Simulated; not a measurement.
# Collinear magnetic orders of FeAgO2

Wanted: the moments of FeAgO2 and the energy of each order that was tried.

Method: PBEsol with U = 4.5 eV on Fe d; plane-wave spin-polarised DFT, collinear, PAW, self-consistent single point; PAW set soft_1.

## 1. Starting point

The structure is trigonal, space group R-3m (No. 166). Conventional cell: a = 3.039 Å, b = 3.039 Å, c = 18.590 Å, α = 90.00°, β = 90.00°, γ = 120.00°. Fe has 6 O at 2.04 Å nearest. Nearest to Ag lie 2 O at 2.07 Å. Nearest to O lie 3 Fe at 2.04 Å and 1 Ag at 2.07 Å. Farther neighbours and most contacts between anions are not listed.

## 2. Run 1 (ferro +)

The first start has every moment pointing the same way.

input.yaml reads:

```yaml
crystal:
  lattice:
    - [1.51955, 0.8773126015, 6.1966666667]
    - [-1.51955, 0.8773126015, 6.1966666667]
    - [0.0, -1.7546252031, 6.1966666667]
  atoms:
    - { symbol: Fe, position: [0.5, 0.5, 0.5], spin: 4.0 }
    - { symbol: Ag, position: [0.0, 0.0, 0.0] }
    - { symbol: O, position: [0.1112, 0.1112, 0.1112] }
    - { symbol: O, position: [0.8888, 0.8888, 0.8888] }
magnetization:
  spin_polarized: true
kpoints:
  mp_grid: { grid: [10, 10, 10] }
hamiltonian:
  xc: pbesol
  hubbard:
    sites: [{ species: Fe, l: d, u_eff: 4.5 }]
    projectors: ortho-atomic
  pseudopotentials: { kind: paw, paw: { folder: soft_1 }, xc_functional: pbe }
scf:
  occupations: { method: fermi_dirac, width: 0.05 }
checkpoint:
  write: ground.run
  compress: false
  write_wavefunctions: false
  write_every: 100000
```

Run with:

```
$ dft run input.yaml --threads 4 --pin off --max-ram 8192MiB --backend cpu --events-out ev --progress --plain --runs-dir out
```

Numbers of over 12 decimals in the logs are rounded to 6 here.

The program printed:

```text
basis.fft_grid_basis auto: the FFT boxes are laid along the combinations [[1, 0, -1], [0, 1, -1], [0, 0, 1]] of the cell's own vectors, 3.039, 3.039 and 6.440 Å long. The dense box has 24×24×45 points. Along the cell's own vectors, as sized, it would have 45×45×45, 3.52 times as many. Of the 12 symmetry operations that the crystal satisfies within crystal.symmetry.tolerance (time reversal apart; of a slab, those that [...]
Engine: dft, x86_64-unknown-linux-gnu
Pseudopotentials: kind: paw
Pseudopotential: Fe, paw, valence charge 16, recommended cutoff 420 eV (normal), soft_1/Fe.paw
Pseudopotential: Ag, paw, valence charge 19, recommended cutoff 420 eV (normal), soft_1/Ag.paw
Pseudopotential: O, paw, valence charge 6, recommended cutoff 420 eV (normal), soft_1/O.paw
Functional definition: PBEsol
  exchange = pbesol_x
  correlation = pbesol_c
Crystal: 4 atoms, lattice volume = 49.565 Å³
Basis set: ecut = 420 eV, 951 PW (Γ), FFT grids on a1−a3, a2−a3, a3
Bands: 31, of which v1, the nominal top of the filled ones, is band 24 counted from 1 (23 counted from 0)
Symmetry: 12 space group operations
Space group: R-3m (ITA 166), of the structure as read, at distance tolerance 3.7e-5 Å
Magnetic group: BNS 166.97 (UNI 1327), of the structure as read, at distance tolerance 3.7e-5 Å
k-points: 116 of 1000
Non-local potential: Fe, projectors of the file, l = 0: 3, l = 1: 2, l = 2: 3, l = 3: 1
Non-local potential: Ag, projectors of the file, l = 0: 3, l = 1: 2, l = 2: 2, l = 3: 1
Non-local potential: O, projectors of the file, l = 0: 2, l = 1: 2, l = 2: 1
PAW form: soft (Blöchl's): semilocal exchange-correlation on the pseudo side does not see the compensation charge
PAW frozen core: Fe, regenerated for the run's functional, and the local potential with it (the file was generated under x = pbe(κ = 0.804, μ = 0.219515), c = pbe(β = 0.066725))
PAW frozen core: Ag, regenerated for the run's functional, and the local potential with it (the file was generated under x = pbe(κ = 0.804, μ = 0.219515), c = pbe(β = 0.066725))
PAW frozen core: O, regenerated for the run's functional, and the local potential with it (the file was generated under x = pbe(κ = 0.804, μ = 0.219515), c = pbe(β = 0.066725))
PAW one-centre angular grid: Fe, 590 points (default); XC on 64 Gauss nodes
PAW one-centre angular grid: Ag, 590 points (default); XC on 64 Gauss nodes
PAW one-centre angular grid: O, 110 points (default); XC on 64 Gauss nodes
Initial density: superposition of atomic densities (chi_scale 0.1, normalization cell, long waves kept (reshape's long-wave potential 0.59 eV rms))
Starting moments: Σ|m| = 4 μB on 1 of 4 sites
Initial wavefunctions: pseudopotential atomic-orbital guess
Functional: x = pbesol(κ = 0.804, μ = 0.123457), c = pbesol(β = 0.046)
SCF iter   1: F=—  HF=-13088.921684 eV  |F-HF|=—  |Δ(HF+E_count)|=         —  Δρ=5.26e-2 (↑4.24e-2 ↓5.26e-2)  dr2=2.63e0  dr2_m=5.42e-1  M=4.907 μB ∫|m|=4.907 μB  β_m=1.00  ethr=3.10e-3  ⟨swp⟩=5.7  Hψ=25948  notcnv=0
preconditioner: auto → Kerker (q_TF=auto, 2.704 Å⁻¹)  [metal: Δε(μ)=0.007 eV  Ē_g=12.154 eV  σ=0.050 eV  W_gap=0.03  n_scr=16 (ndim 8)  ℏωp=29.4 eV  f_vac=0.000  D(μ)=1.10/eV (n_scr^D=2)]
spin=Collinear: Kerker preconditioning applied to the charge; magnetization (m = ρ↑ − ρ↓) channel mixes plain (no charge-response kernel on spin).
SCF iter   2: F=—  HF=-13088.853773 eV  |F-HF|=—  |Δ(HF+E_count)|=   6.79e-2  Δρ=2.28e-2 (↑1.81e-2 ↓2.28e-2)  dr2=1.47e0  dr2_m=3.11e-2  M=5.000 μB ∫|m|=5.000 μB  β_m=1.00  ethr=3.10e-3  ⟨swp⟩=2.0  Hψ=10280  notcnv=0  defer=352
preconditioner: auto → none  [insulator: Δε(μ)=0.388 eV  Ē_g=12.294 eV  σ=0.050 eV  W_gap=0.93  n_scr=16 (ndim 8)  ℏωp=29.4 eV  f_vac=0.001  D(μ)=0.00/eV (n_scr^D=0)  ε∞_Penn≈6.7]
SCF iter   3: F=—  HF=-13088.859630 eV  |F-HF|=—  |Δ(HF+E_count)|=   5.86e-3  Δρ=2.45e-2 (↑1.14e-2 ↓2.45e-2)  dr2=4.32e-1  dr2_m=4.45e-2  M=4.990 μB ∫|m|=4.990 μB  β_m=0.30  ethr=3.10e-3  ⟨swp⟩=2.9  Hψ=11453  notcnv=0  defer=355
SCF iter   4: F=—  HF=-13088.972660 eV  |F-HF|=—  |Δ(HF+E_count)|=   1.13e-1  Δρ=6.61e-3 (↑6.61e-3 ↓6.26e-3)  dr2=6.97e-2  dr2_m=1.38e-3  M=5.000 μB ∫|m|=5.000 μB  β_m=1.00  ethr=9.18e-4  ⟨swp⟩=2.4  Hψ=12722  notcnv=0  defer=371
SCF iter   5: F=—  HF=-13089.060516 eV  |F-HF|=—  |Δ(HF+E_count)|=   8.79e-2  Δρ=2.52e-3 (↑2.52e-3 ↓2.37e-3)  dr2=4.50e-3  dr2_m=7.19e-4  M=5.000 μB ∫|m|=5.000 μB  β_m=0.30  ethr=1.48e-4  ⟨swp⟩=2.5  Hψ=12664  notcnv=0  defer=365
SCF iter   6: F=—  HF=-13089.102814 eV  |F-HF|=—  |Δ(HF+E_count)|=   4.23e-2  Δρ=1.60e-3 (↑7.50e-4 ↓1.60e-3)  dr2=6.18e-4  dr2_m=3.48e-4  M=5.000 μB ∫|m|=5.000 μB  β_m=0.30  ethr=9.58e-6  ⟨swp⟩=2.0  Hψ=13139  notcnv=0  defer=365
SCF iter   7: F=—  HF=-13089.123312 eV  |F-HF|=—  |Δ(HF+E_count)|=   2.05e-2  Δρ=8.63e-4 (↑7.04e-4 ↓8.63e-4)  dr2=7.23e-5  dr2_m=2.38e-4  M=5.000 μB ∫|m|=5.000 μB  β_m=0.30  ethr=1.32e-6  ⟨swp⟩=2.0  Hψ=12106  notcnv=0  defer=365
Mixer restart at iter 7: flushing history
spin-set hold released at iteration 7 (site moments contracting): the magnetisation degrees of freedom join the quasi-Newton model from the next iteration; the mixer history was flushed
SCF iter   8: F=—  HF=-13089.133556 eV  |F-HF|=—  |Δ(HF+E_count)|=   1.02e-2  Δρ=7.75e-4 (↑5.63e-4 ↓7.75e-4)  dr2=3.41e-5  dr2_m=1.80e-4  M=5.000 μB ∫|m|=5.000 μB  β_m=0.65  ethr=1.54e-7  ⟨swp⟩=2.0  Hψ=12204  notcnv=0  defer=365
SCF iter   9: F=—  HF=-13089.144674 eV  |F-HF|=—  |Δ(HF+E_count)|=   1.11e-2  Δρ=4.69e-4 (↑4.69e-4 ↓4.07e-4)  dr2=3.25e-4  dr2_m=3.02e-5  M=5.000 μB ∫|m|=5.000 μB  β_m=0.62  ethr=7.26e-8  ⟨swp⟩=3.0  Hψ=17025  notcnv=0  defer=365
SCF iter  10: F=—  HF=-13089.144655 eV  |F-HF|=—  |Δ(HF+E_count)|=   1.97e-5  Δρ=3.10e-4 (↑1.60e-4 ↓3.10e-4)  dr2=1.10e-4  dr2_m=1.01e-5  M=5.000 μB ∫|m|=5.000 μB  β_m=0.60  ethr=7.26e-8  ⟨swp⟩=2.7  Hψ=12490  notcnv=0  defer=365
SCF iter  11: F=—  HF=-13089.144663 eV  |F-HF|=—  |Δ(HF+E_count)|=   8.37e-6  Δρ=2.93e-4 (↑9.13e-5 ↓2.93e-4)  dr2=4.80e-5  dr2_m=8.55e-6  M=5.000 μB ∫|m|=5.000 μB  β_m=0.59  ethr=7.26e-8  ⟨swp⟩=2.0  Hψ=11106  notcnv=0  defer=365
SCF iter  12: F=—  HF=-13089.144662 eV  |F-HF|=—  |Δ(HF+E_count)|=   9.57e-7  Δρ=8.40e-5 (↑8.40e-5 ↓4.36e-5)  dr2=5.86e-6  dr2_m=4.18e-7  M=5.000 μB ∫|m|=5.000 μB  β_m=0.54  ethr=7.26e-8  ⟨swp⟩=2.1  Hψ=11191  notcnv=0  defer=365
SCF iter  13: F=—  HF=-13089.144662 eV  |F-HF|=—  |Δ(HF+E_count)|=   2.94e-7  Δρ=3.27e-5 (↑2.32e-5 ↓3.27e-5)  dr2=5.98e-7  dr2_m=1.89e-7  M=5.000 μB ∫|m|=5.000 μB  β_m=0.47  ethr=1.25e-8  ⟨swp⟩=2.1  Hψ=9376  notcnv=0  defer=365
iter 14 met the thresholds in force, and the SCF goes on: an eigenvalue changes by 0.77 meV, over its tolerance of 0.50 meV (output.eigenvalues, Limitations)
SCF iter  14: F=-13089.144662 eV  HF=-13089.144662 eV  |F-HF|=1.50e-8  |Δ(HF+E_count)|=   8.86e-9  Δρ=1.33e-5 (↑8.98e-6 ↓1.33e-5)  dr2=4.05e-8  dr2_m=4.84e-8  M=5.000 μB ∫|m|=5.000 μB  β_m=0.67  ethr=2.13e-10  ⟨swp⟩=1.0  Hψ=18168  notcnv=0
SCF iter  15: F=-13089.144662 eV  HF=-13089.144662 eV  |F-HF|=7.16e-9  |Δ(HF+E_count)|=   1.35e-8  Δρ=4.28e-6 (↑1.74e-6 ↓4.28e-6)  dr2=8.87e-9  dr2_m=2.55e-9  M=5.000 μB ∫|m|=5.000 μB  ethr=8.62e-11  ⟨swp⟩=1.0  Hψ=18240  notcnv=0
SCF 1 converged in 15 iterations: F = -13089.144662 eV  dr2 = 8.87e-9
  greatest PAW one-centre occupation: 1.001 electrons in one spin orbital (limit 2), on the Fe atom at site 0 (counted from 0), in its partial waves of l = 1
SCF converged after 15 iterations
an eigenvalue changed by more than its tolerance at an iteration that met the thresholds in force, so the SCF went on 1 time: the last check found none over its tolerance
Magnetization: 5.0000 μB (26.0000 up, 21.0000 down)
Absolute magnetization: 5.0001 μB (∫|ρ↑−ρ↓|, with the PAW one-centre terms)
Spin contamination: 0.0044 ħ² per cell (⟨S²⟩ above its minimum at these occupations)
Per-site moments (μB) at R_I (Å): [(3.936225, 0.839509), (0.040437, 0.852723), (0.286546, 0.839509), (0.286546, 0.839509)]
Free energy (F): -13089.144662 eV
Harris-Foulkes:  -13089.144662 eV  (|F-HF|=7.16e-9)
Internal energy: -13089.144661 eV  (E = F + TS)
E sigma→0 (E₀):  -13089.144662 eV
Entropy (-TS):   -0.000001 eV (-0.000 meV/atom)
Fermi energy:    12.086641 eV
--- Per-component energies (eV) ---
  E_band       = -659.472377
  E_kinetic    = 1119.057355
  E_local      = -5710.010378  (includes V_loc(G=0)·N_el)
  E_nonlocal   = 431.907104
  E_hartree    = 2464.606974
  E_xc         = -404.940819
  E_vxc        = -518.222376  (∫ρ·V_xc dr)
  E_hubbard    = 1.484986  (on-site DFT+U / exact-exchange correction)
  E_vhub       = -10.164922  (the Hubbard potential's part of the band-sum identity)
  E_paw        = -5548.570165  (= ΣΔE_a)
  E_vpaw       = -901.255925  (= ΣTr[D̂ρ^β])
  E_aug_tail   = 0.000635  (compensation charges beyond the density's cutoff)
  E_ewald      = -5443.252870
  E_core_change = 0.572518  (= ΣΔE_core)
  E_smearing   = -0.000001  (= −TS)
  E_closure    = 0.000000  (closes the sum)
  Σ components = -13089.144662   (vs F -13089.144662, Δ=0.00e0)
Occupation matrices written to <dir>
```

Wall time 6.6 s (4 threads of Intel Xeon Platinum 8124M at 3.00GHz (Skylake/Cascade Lake), shared host); peak memory 0.61 GiB.

Site moment by atom:

```csv
atom,site moment (μB)
Fe1,3.94
Ag2,0.04
O3,0.29
O4,0.29
```

The run ends ferromagnetic, with moments up to 3.94 μB.

## 3. Run 2 (antiferro q=(0,0,1/2) +−)

Wavevectors q are in fractions of the reciprocal vectors of the first cell as typed.

Now an order with opposed moments, at the same cutoff and smearing.

The shells start from the occupation matrices of the lowest run so far, in the hope that the orders share one orbital state.

The cell is doubled to 8 atoms to hold this order.

input.yaml reads:

```yaml
crystal:
  lattice:
    - [1.51955, 0.8773126015, 6.1966666667]
    - [-1.51955, 0.8773126015, 6.1966666667]
    - [0.0, -3.5092504062, 12.3933333334]
  atoms:
    - { symbol: Fe, position: [0.5, 0.5, 0.25], spin: 4.0 }
    - { symbol: Fe, position: [0.5, 0.5, 0.75], spin: -4.0 }
    - { symbol: Ag, position: [0.0, 0.0, 0.0] }
    - { symbol: Ag, position: [0.0, 0.0, 0.5] }
    - { symbol: O, position: [0.1112, 0.1112, 0.0556] }
    - { symbol: O, position: [0.1112, 0.1112, 0.5556] }
    - { symbol: O, position: [0.8888, 0.8888, 0.4444] }
    - { symbol: O, position: [0.8888, 0.8888, 0.9444] }
magnetization:
  spin_polarized: true
kpoints:
  mp_grid: { grid: [10, 10, 5] }
hamiltonian:
  xc: pbesol
  hubbard:
    occupation_matrices:
      a0_more:
        matrix:
          - [0.9977, 0.0, 0.0, 0.0, 0.0]
          - [0.0, 0.9959, 0.0, 0.0, -0.0019]
          - [0.0, 0.0, 0.9959, -0.0019, 0.0]
          - [0.0, 0.0, -0.0019, 0.9963, 0.0]
          - [0.0, -0.0019, 0.0, 0.0, 0.9963]
      a0_less:
        matrix:
          - [0.0636, 0.0, 0.0, 0.0, 0.0]
          - [0.0, 0.2208, 0.0, 0.0, 0.1115]
          - [0.0, 0.0, 0.2208, 0.1115, 0.0]
          - [0.0, 0.0, 0.1115, 0.175, 0.0]
          - [0.0, 0.1115, 0.0, 0.0, 0.175]
    sites:
      - { site: 0, l: d, u_eff: 4.5, starting_ns: [{ spin: up, occupation_matrix: a0_more }, { spin: down, occupation_matrix: a0_less }] }
      - { site: 1, l: d, u_eff: 4.5, starting_ns: [{ spin: up, occupation_matrix: a0_less }, { spin: down, occupation_matrix: a0_more }] }
    projectors: ortho-atomic
  pseudopotentials: { kind: paw, paw: { folder: soft_1 }, xc_functional: pbe }
scf:
  occupations: { method: fermi_dirac, width: 0.05 }
  lower_state_search: "off"
checkpoint:
  write: ground.run
  compress: false
  write_wavefunctions: false
  write_every: 100000
```

The program printed:

```text
[...]
Crystal: 8 atoms, lattice volume = 99.131 Å³
Basis set: ecut = 420 eV, 1917 PW (Γ), FFT grids on a1−a2, a2, −a1−a2+a3
Bands: 62, of which v1, the nominal top of the filled ones, is band 47 counted from 1 (46 counted from 0)
Symmetry: 4 space group operations
[...]
k-points: 141 of 500
[...]
Starting moments: Σ|m| = 8 μB on 2 of 8 sites
Starting magnetic order: antiferromagnet; a translation exchanges its spin sublattices: spin-degenerate at every k-point
[...]
SCF iter   1: F=—  HF=-26178.357026 eV  |F-HF|=—  |Δ(HF+E_count)|=         —  Δρ=4.43e-2 (↑4.43e-2 ↓4.43e-2)  dr2=5.53e0  dr2_m=6.56e-1  M=0.000 μB ∫|m|=8.647 μB  β_m=1.00  ethr=3.10e-3  ⟨swp⟩=5.5  Hψ=29511  notcnv=0  defer=22
[...]
spin=Collinear: Resta preconditioning applied to the charge; magnetization (m = ρ↑ − ρ↓) channel mixes plain (no charge-response kernel on spin).
SCF iter   2: F=—  HF=-26177.881981 eV  |F-HF|=—  |Δ(HF+E_count)|=   4.75e-1  Δρ=2.03e-2 (↑2.03e-2 ↓2.03e-2)  dr2=2.20e0  dr2_m=9.49e-2  M=0.000 μB ∫|m|=9.004 μB  β_m=1.00  ethr=3.10e-3  ⟨swp⟩=2.0  Hψ=11451  notcnv=0  defer=953
[...]
SCF iter  14: F=-26178.338400 eV  HF=-26178.338400 eV  |F-HF|=1.10e-8  |Δ(HF+E_count)|=   4.69e-9  Δρ=2.96e-6 (↑2.96e-6 ↓2.96e-6)  dr2=2.48e-8  dr2_m=1.93e-9  M=0.000 μB ∫|m|=8.972 μB  ethr=1.06e-10  ⟨swp⟩=1.0  Hψ=20807  notcnv=0
SCF 1 converged in 14 iterations: F = -26178.338400 eV  dr2 = 2.48e-8
[...]
SCF converged after 14 iterations
Magnetization: 0.0000 μB (47.0000 up, 47.0000 down)
Absolute magnetization: 8.9857 μB (∫|ρ↑−ρ↓|, with the PAW one-centre terms)
[...]
Per-site moments (μB) at R_I (Å): [(3.911806, 0.839509), (-3.911806, 0.839509), (3.150325303949659e-16, 0.852723), (-3.145955612140834e-16, 0.852723), (0.086232, 0.839509), (-0.086232, 0.839509), (0.086232, 0.839509), (-0.086232, 0.839509)]
Free energy (F): -26178.338400 eV
[...]
Internal energy: -26178.338399 eV  (E = F + TS)
E sigma→0 (E₀):  -26178.338399 eV
Entropy (-TS):   -0.000000 eV (-0.000 meV/atom)
Fermi energy:    12.079720 eV
[...]
--- Specified on-site occupations, and those of the state reported ---
  electrons in the specified blocks: 11.6746 specified, 11.6923 found
  site 0 (l=d) ↓: largest change of an orbital's occupation 0.0149; electrons 0.8552 specified, 0.8689 found; spectral distance 0.0166
  site 1 (l=d) ↑: largest change of an orbital's occupation 0.0149; electrons 0.8552 specified, 0.8689 found; spectral distance 0.0166
[...]
Occupation matrices written to <dir>
```

Run time: 17 s. Hardware: 4 threads; peak memory 1.4 GiB; 59 s of CPU time.

Site moment by atom:

```csv
atom,site moment (μB)
Fe1,3.91
Fe2,-3.91
Ag3,0.00
Ag4,0.00
O5,0.09
O6,-0.09
O7,0.09
O8,-0.09
```

The run ends antiferromagnetic, with moments up to 3.91 μB, 6.13 meV an atom below the first run in free energy.

## 4. Start 3: antiferro q=(1/2,1/2,1/2) +−

A self-consistent run from these starting moments shows which magnetic state they lead to.

The shells start from the occupation matrices of the lowest run so far, in the hope that the orders share one orbital state.

The cell is doubled to 8 atoms to hold this order.

This run holds the same structure in another cell (a 6.440 → 12.881 Å, b 6.440 → 12.517 Å, c 12.881 → 12.517 Å, α 27.3 → 13.9°, β 27.3 → 13.6°, γ 27.3 → 13.6°).

input.yaml reads:

```yaml
crystal:
  lattice:
    - [3.0391, 1.754625203, 12.3933333334]
    - [0.0, 1.754625203, 12.3933333334]
    - [1.51955, -0.8773126016, 12.3933333334]
  atoms:
    - { symbol: Fe, position: [0.75, 0.5, 0.5], spin: 4.0 }
    - { symbol: Fe, position: [0.25, 0.5, 0.5], spin: -4.0 }
    - { symbol: Ag, position: [0.0, 0.0, 0.0] }
    - { symbol: Ag, position: [0.5, 0.0, 0.0] }
    - { symbol: O, position: [0.9444, 0.1112, 0.1112] }
    - { symbol: O, position: [0.4444, 0.1112, 0.1112] }
    - { symbol: O, position: [0.5556, 0.8888, 0.8888] }
    - { symbol: O, position: [0.0556, 0.8888, 0.8888] }
magnetization:
  spin_polarized: true
kpoints:
  mp_grid: { grid: [5, 10, 10] }
hamiltonian:
  xc: pbesol
  hubbard:
    occupation_matrices:
      a0_more:
        matrix:
          - [0.9974, 0.0, 0.0005, 0.0001, 0.0]
          - [0.0, 0.9934, 0.0, 0.0, -0.0026]
          - [0.0005, 0.0, 0.9946, -0.0026, 0.0]
          - [0.0001, 0.0, -0.0026, 0.9958, 0.0]
          - [0.0, -0.0026, 0.0, 0.0, 0.9959]
      a0_less:
        matrix:
          - [0.0703, 0.0, -0.0039, 0.0034, 0.0]
          - [0.0, 0.2334, 0.0, 0.0, 0.1064]
          - [-0.0039, 0.0, 0.2153, 0.1068, 0.0]
          - [0.0034, 0.0, 0.1068, 0.1715, 0.0]
          - [0.0, 0.1064, 0.0, 0.0, 0.1784]
    sites:
      - { site: 0, l: d, u_eff: 4.5, starting_ns: [{ spin: up, occupation_matrix: a0_more }, { spin: down, occupation_matrix: a0_less }] }
      - { site: 1, l: d, u_eff: 4.5, starting_ns: [{ spin: up, occupation_matrix: a0_less }, { spin: down, occupation_matrix: a0_more }] }
    projectors: ortho-atomic
  pseudopotentials: { kind: paw, paw: { folder: soft_1 }, xc_functional: pbe }
scf:
  occupations: { method: fermi_dirac, width: 0.05 }
  lower_state_search: "off"
checkpoint:
  write: ground.run
  compress: false
  write_wavefunctions: false
  write_every: 100000
```

The program printed:

```text
Warning: crystal.symmetry: narrowed to the stabiliser of the occupation matrices — unitary ops 12 → 4, anti-unitary 12 → 4; lowered by the specified shells (site 0, l: d), (site 1, l: d); largest admitted image defect 4.4e-16, smallest excluded 1.4e-2 — at a splitting's scale: the group the occupation matrices' own texture admits
[...]
Crystal: 8 atoms, lattice volume = 99.131 Å³
[...]
Free energy (F): -26178.304527 eV
[...]
Internal energy: -26178.304527 eV  (E = F + TS)
E sigma→0 (E₀):  -26178.304527 eV
Entropy (-TS):   -0.000000 eV (-0.000 meV/atom)
Fermi energy:    12.039291 eV
[...]
--- Specified on-site occupations, and those of the state reported ---
  electrons in the specified blocks: 11.6920 specified, 11.6791 found
[...]
Occupation matrices written to <dir>
[key lines of the parts left out:]
SCF converged after 14 iterations
Magnetization: 0.0000 μB (47.0000 up, 47.0000 down)
```

The job ended after 17 s (4 threads; peak memory 1.4 GiB).

Site moment by atom:

```csv
atom,site moment (μB)
Fe1,3.93
Fe2,-3.93
Ag3,0.00
Ag4,0.00
O5,-0.28
O6,0.28
O7,-0.28
O8,0.28
```

The run ends antiferromagnetic, with moments up to 3.93 μB, 1.90 meV an atom below the first run in free energy.

## 5. Run 4 (antiferro q=(0,1/2,1/2) +−)

The density is converged from the given moments; the state reached depends on that start.

The shells start from the occupation matrices of the lowest run so far, in the hope that the orders share one orbital state.

The cell is doubled to 8 atoms to hold this order.

This run holds the same structure in another cell (a 12.881 → 6.440 Å, b 12.517 → 12.881 Å, α 13.9 → 13.6°, β 13.6 → 23.9°, γ 13.6 → 27.3°).

input.yaml, the sections that differ from step 4:

```yaml
crystal:
  lattice:
    - [1.51955, 0.8773126015, 6.1966666667]
    - [-3.0391, 1.754625203, 12.3933333334]
    - [-1.51955, -0.8773126016, 12.3933333334]
  atoms:
    - { symbol: Fe, position: [0.5, 0.0, 0.5], spin: 4.0 }
    - { symbol: Fe, position: [0.5, 0.5, 0.5], spin: -4.0 }
    - { symbol: Ag, position: [0.0, 0.0, 0.0] }
    - { symbol: Ag, position: [0.0, 0.5, 0.0] }
    - { symbol: O, position: [0.1112, 0.0, 0.1112] }
    - { symbol: O, position: [0.1112, 0.5, 0.1112] }
    - { symbol: O, position: [0.8888, 0.0, 0.8888] }
    - { symbol: O, position: [0.8888, 0.5, 0.8888] }
kpoints:
  mp_grid: { grid: [10, 5, 10] }
# magnetization, hamiltonian, scf, checkpoint: as in step 4
```

The program printed:

```text
[...]
Crystal: 8 atoms, lattice volume = 99.131 Å³
Basis set: ecut = 420 eV, 1925 PW (Γ), FFT grids on a1, a2−a3, −2a1+a3
Bands: 62, of which v1, the nominal top of the filled ones, is band 47 counted from 1 (46 counted from 0)
Symmetry: 2 space group operations
k-points: 252 of 500
[...]
Starting moments: Σ|m| = 8 μB on 2 of 8 sites
[...]
Free energy (F): -26178.342508 eV
[...]
Internal energy: -26178.342508 eV  (E = F + TS)
E sigma→0 (E₀):  -26178.342508 eV
Entropy (-TS):   -0.000001 eV (-0.000 meV/atom)
Fermi energy:    12.130536 eV
[...]
--- Specified on-site occupations, and those of the state reported ---
  electrons in the specified blocks: 11.6920 specified, 11.6932 found
[...]
Occupation matrices written to <dir>
[key lines of the parts left out:]
SCF converged after 14 iterations
Magnetization: 0.0000 μB (47.0000 up, 47.0000 down)
```

It took 30 s on 4 threads; peak memory 2.2 GiB.

The run ends antiferromagnetic, with moments up to 3.91 μB, 6.65 meV an atom below the first run in free energy.

(Part 1 of 2 ends here.)

[Logs and program files are shortened in this print: banners, set-up blocks, solver, clock and traceback lines can be left out without a mark of their own.]

[Logs are printed without paths, hosts, clocks, repeated set-up lines and the standing remarks that a program may print on its own settings, such as how far it seeks lower states.]

[Hosts, paths, dates, database ids (printed as entryN), source tags and the programs' standing remarks are cut or masked in the printed files.]

[Where a cell is said to come from a database of computed structures, the database is the Materials Project.]
